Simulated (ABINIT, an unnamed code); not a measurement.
# Converging GW for KI (Cmcm) in ABINIT, part 2 of 2

Aim: raise bands and screening cutoff together for KI (Cmcm) and follow gap.

ABINIT 10.8.3; LDA and many-body steps on it, plane waves. Known limits of the many-body steps: not at the basis limit; no spin-orbit coupling; coarse k mesh.

So far. Step 3 (Screening, 3×3×1 mesh, 53 bands, screening to 62.6 eV): Local fields lower ε∞ by 18 %. On a Γ-centred mesh this coarse the value itself is usually too large, while a short band sum pulls it down. Step 4 (53 bands, 62.6 eV): The gap on the mesh goes from 3.39 eV to 5.41 eV, a correction of +2.03 eV.

### 6. 138 bands, 114.3 eV

This step: G0W0 on LDA, plane waves, norm-conserving pseudopotentials.

run.abi reads:

```
acell 3*1.0 Angstrom
rprim 
  2.512660000000 -4.255227000000 0.000000000000
  2.512660000000 4.255227000000 0.000000000000
  0.000000000000 0.000000000000 8.676589000000
ntypat 2
znucl 19 53
natom 4
typat 1 1 2 2
xred 
  0.500000000000 0.500000000000 0.500000000000
  0.500000000000 0.500000000000 0.000000000000
  0.840230000000 0.159770000000 0.250000000000
  0.159770000000 0.840230000000 0.750000000000
pp_dirpath "pseudos"
pseudos "K.upf, I.upf"
ecut 32
ngkpt 3 3 1
nshiftk 1
shiftk 0 0 0
kptopt 1
chksymbreak 0
istwfk *1
occopt 1
irdwfk 1
optdriver 4
nband 138
gwcalctyp 0
ecutsigx 32
symsigma 1
nkptgw 1
kptgw 
  0.0000000000 0.0000000000 0.0000000000
bdgw 
  15 18
ecuteps 4.2
irdscr 1
ppmodel 1
indata_prefix "in"
outdata_prefix "out"
tmpdata_prefix "tmp"
```

Run with:

```bash
$ OMP_NUM_THREADS=1 mpirun -n 4 abinit run.abi > log
```

Numbers of over 12 decimals in the logs are rounded to 6 here.

The log of the run:

```text
.Version 10.8.3 of ABINIT. v10.8.2 released Aug 2026.

 Symmetries : space group Cm c m (# 63); Bravais oC (1-face-center ortho.)
[... echo of the input left out ...]
== DATASET  1 ==================================================================
-   mpi_nproc: 4, omp_nthreads: 1 (-1 if OMP is not activated)

--- !DatasetInfo
iteration_state: {dtset: 1, }
dimensions: {natom: 4, nkpt: 4, mband: 138, nsppol: 1, nspinor: 1, nspden: 1, mpw: 10852, }
cutoff_energies: {ecut:  32.0, pawecutdg:  -1.0, }
electrons: {nelect:   3.20000000E+01, charge:   0.00000000E+00, occopt:   1.00000000E+00, tsmear:   1.00000000E-02, }

 SIGMA: Calculation of the GW corrections

 Based on a program developped by R.W. Godby, V. Olevano, G. Onida, and L. Reining.
 Incorporated in ABINIT by V. Olevano, G.-M. Rignanese, and M. Torrent.
.Using double precision arithmetic ; gwpc =  8

[... cell and pseudopotentials left out ...]
--------------------------------------------------------------------------------

 ==== K-mesh for the wavefunctions ====
 Number of points in the irreducible wedge :     4
[... list of points left out ...]
 Together with  8 symmetry operations and time-reversal symmetry
 yields     9 points in the full Brillouin Zone.

 ==== Q-mesh for screening function ====
 Number of points in the irreducible wedge :     4
[... list of points left out ...]
 Together with  8 symmetry operations and time-reversal symmetry
 yields     9 points in the full Brillouin Zone.

 vcoul_init : cutoff-mode = AUXILIARY_FUNCTION
 q-points for optical limit:   1
     1)      0.000010    0.000020    0.000030
 setmesh: FFT mesh size selected  =    45x   45x   90
          total number of points  =       182250

 Number of electrons calculated from density =   32.0000; Expected =   32.0000
[...]
number of k-points in IBZ                           4
 number of q-points in IBZ                           4
 number of symmetry operations                       8
 number of k-points in BZ                            9
 number of q-points in BZ                            9
 number of frequencies for dSigma/dE                 9
 frequency step for dSigma/dE [eV]                0.25
 number of omega for Sigma on real axis              0
 max omega for Sigma on real axis  [eV]           0.00
 zcut for avoiding poles [eV]                     0.10

 EPSILON^-1 parameters (SCR file):
 dimension of the eps^-1 matrix on file            533
 dimension of the eps^-1 matrix used               533
 number of plane-waves for wavefunctions         10785
 number of bands                                   138
 number of q-points in IBZ                           4
 number of frequencies                               2
 number of real frequencies                          1
 number of imag frequencies                          1

 matrix elements of self-energy operator (all in [eV])

 Perturbative Calculation

--- !SelfEnergy_ee
iteration_state: {dtset: 1, }
kpoint     : [   0.000,    0.000,    0.000, ]
spin       : 1
KS_gap     :    3.387
QP_gap     :    5.562
Delta_QP_KS:    2.175
data: !SigmaeeData |
     Band     E0 <VxcDFT>   SigX SigC(E0)      Z dSigC/dE  Sig(E)    E-E0       E
       15  -0.300 -11.028 -14.079   1.636   0.805  -0.243 -12.167  -1.139  -1.439
       16  -0.235 -11.039 -14.083   1.635   0.805  -0.242 -12.173  -1.134  -1.369
       17   3.152  -6.784  -2.828  -2.723   0.844  -0.184  -5.743   1.041   4.193
       18   4.942  -6.642  -2.781  -2.722   0.841  -0.190  -5.685   0.957   5.899

== END DATASET(S) ==============================================================
================================================================================

 -outvars: echo values of variables after computation  --------
           etotal      0.0000000000E+00
            nband         138
             nkpt           4
          spgroup          63
 [... the other variables as echoed above ...]

 Calculation completed.
```

Hardware: 4 MPI ranks of Arm Neoverse V1, shared host.

This step gave:

| Quantity | Value |
| --- | --- |
| G0W0 gap on the points computed | 5.562 eV |
| starting gap on the mesh | 3.387 eV |
| k of the valence top | 0, 0, 0 |
| k of the conduction bottom | 0, 0, 0 |
| Z at the valence top | 0.805 |
| Z at the conduction bottom | 0.844 |
| least direct G0W0 gap on the computed points | 5.562 eV |

Against G0W0 in ABINIT (3×3×1 mesh, 53 bands, screening to 62.6 eV, Godby-Needs plasmon pole), the gap moves by +0.148 eV.

### 7. Screening, 3×3×1 mesh, 317 bands, screening to 176.9 eV

This step: RPA screening on LDA, plane waves, norm-conserving pseudopotentials.

run.abi: that of step 6 with these lines changed.

```diff
@@ -25,15 +25,8 @@
 irdwfk 1
-optdriver 4
-nband 138
-gwcalctyp 0
-ecutsigx 32
-symsigma 1
-nkptgw 1
-kptgw 
-  0.0000000000 0.0000000000 0.0000000000
-bdgw 
-  15 18
-ecuteps 4.2
-irdscr 1
-ppmodel 1
+optdriver 3
+nband 317
+ecuteps 6.5
+inclvkb 2
+awtr 1
+symchi 1
 indata_prefix "in"
```

The log of the run:

```text
.Version 10.8.3 of ABINIT. v10.8.2 released Aug 2026.

 Symmetries : space group Cm c m (# 63); Bravais oC (1-face-center ortho.)
[... echo of the input left out ...]
== DATASET  1 ==================================================================
-   mpi_nproc: 4, omp_nthreads: 1 (-1 if OMP is not activated)

--- !DatasetInfo
iteration_state: {dtset: 1, }
dimensions: {natom: 4, nkpt: 4, mband: 317, nsppol: 1, nspinor: 1, nspden: 1, mpw: 10852, }
cutoff_energies: {ecut:  32.0, pawecutdg:  -1.0, }
[...]
--------------------------------------------------------------------------------
[... chi0 elements left out ...]
 For q-point:  0.000010 0.000020 0.000030
  dielectric constant =   2.9202
  dielectric constant without local fields =   3.5536

  Average fulfillment of the sum rule on Im[epsilon] for q-point    1 :     85.36  [%]
[... wings left out ...]
  q-point number  2        q = ( 0.333333, 0.000000, 0.000000) [r.l.u.]
--------------------------------------------------------------------------------
[... chi0 elements left out ...]
  Average fulfillment of the sum rule on Im[epsilon] for q-point    2 :     87.46  [%]

 [... 2 further q-points ...]
```

Numbers from this step:

```
ε∞ with local fields, on this mesh, along the program's q direction : 2.920
the same without local fields                                       : 3.554
plasma frequency                                                    : 15.42 eV
plane waves in the screening matrix                                 : 1007
```

### 8. 317 bands, 176.9 eV

This step: G0W0 on LDA, plane waves, norm-conserving pseudopotentials.

run.abi: that of step 7 with these lines changed.

```diff
@@ -25,8 +25,15 @@
 irdwfk 1
-optdriver 3
+optdriver 4
 nband 317
+gwcalctyp 0
+ecutsigx 32
+symsigma 1
+nkptgw 1
+kptgw 
+  0.0000000000 0.0000000000 0.0000000000
+bdgw 
+  15 18
 ecuteps 6.5
-inclvkb 2
-awtr 1
-symchi 1
+irdscr 1
+ppmodel 1
 indata_prefix "in"
```

The log of the run:

```text
.Version 10.8.3 of ABINIT. v10.8.2 released Aug 2026.

 Symmetries : space group Cm c m (# 63); Bravais oC (1-face-center ortho.)
[... echo of the input left out ...]
== DATASET  1 ==================================================================
-   mpi_nproc: 4, omp_nthreads: 1 (-1 if OMP is not activated)

--- !DatasetInfo
iteration_state: {dtset: 1, }
dimensions: {natom: 4, nkpt: 4, mband: 317, nsppol: 1, nspinor: 1, nspden: 1, mpw: 10852, }
cutoff_energies: {ecut:  32.0, pawecutdg:  -1.0, }
[...]
16  -0.235 -11.039 -14.083   1.281   0.803  -0.246 -12.454  -1.415  -1.650
       17   3.152  -6.784  -2.828  -2.871   0.842  -0.187  -5.870   0.914   4.065
       18   4.942  -6.642  -2.781  -2.872   0.839  -0.192  -5.813   0.829   5.771

== END DATASET(S) ==============================================================
================================================================================

 -outvars: echo values of variables after computation  --------
           etotal      0.0000000000E+00
            nband         317
             nkpt           4
          spgroup          63
 [... the other variables as echoed above ...]

 Calculation completed.
```

Hardware: 4 MPI ranks.

Numbers from this step:

```
G0W0 gap on the points computed              : 5.715 eV
starting gap on the mesh                     : 3.387 eV
k of the valence top                         : 0, 0, 0
k of the conduction bottom                   : 0, 0, 0
least direct G0W0 gap on the computed points : 5.715 eV
```

Against G0W0 in ABINIT (3×3×1 mesh, 138 bands, screening to 114.3 eV, Godby-Needs plasmon pole), the gap moves by +0.153 eV.

### 9. The runs together

```
                run   mesh  bands  screening cutoff (eV)  DFT gap (eV)  gap on the mesh (eV)  direct (eV)  ε∞ used
  53 bands, 62.6 eV  3×3×1     53                   62.6         3.387                 5.414        5.414     2.91
138 bands, 114.3 eV  3×3×1    138                  114.3         3.387                 5.562        5.562     2.92
317 bands, 176.9 eV  3×3×1    317                  176.9         3.387                 5.715        5.715     2.92
```

### 10. Outcome

```json
{
 "53 bands, 62.6 eV": "5.414 eV",
 "138 bands, 114.3 eV": "5.562 eV",
 "317 bands, 176.9 eV": "5.715 eV",
 "known limits": "not at the basis limit; no spin-orbit coupling; coarse k mesh"
}
```

**Reading.** From the first rung to the last the gap moves by +0.30 eV. The steps are not yet shrinking, so no limit is drawn. In the G0W0 runs levels were corrected at 1 k point alone, so a gap called «on the mesh» is the least over those, and an edge elsewhere would be missed. The 3×3×1 mesh is coarse for this cell, which bears on the long-range parts of exchange and screening. The many-body steps are scalar-relativistic: spin-orbit coupling is not in them.

[Paths, hosts, dates, memory and timing lines, banners, echoed tables and standing remarks are left out of the program output.]

[Logs are printed without paths, hosts, clocks, repeated set-up lines and the standing remarks that a program may print on its own settings, such as how far it seeks lower states.]

[Runs of the session that timed out or met a known fault of the program may be left out.]

[Hosts, paths, dates, database ids (printed as entryN), source tags and the programs' standing remarks are cut or masked in the printed files.]

[G0W0 gaps are taken among the corrected bands and points alone; a level outside them can change the order at an edge.]

[Where the unnamed code stands beside ABINIT at settings called matched, ABINIT's density can come from a denser mesh and the files from another edition; pairs whose starting gaps differed by over 0.03 eV were left out, so agreement reads better than it is.]
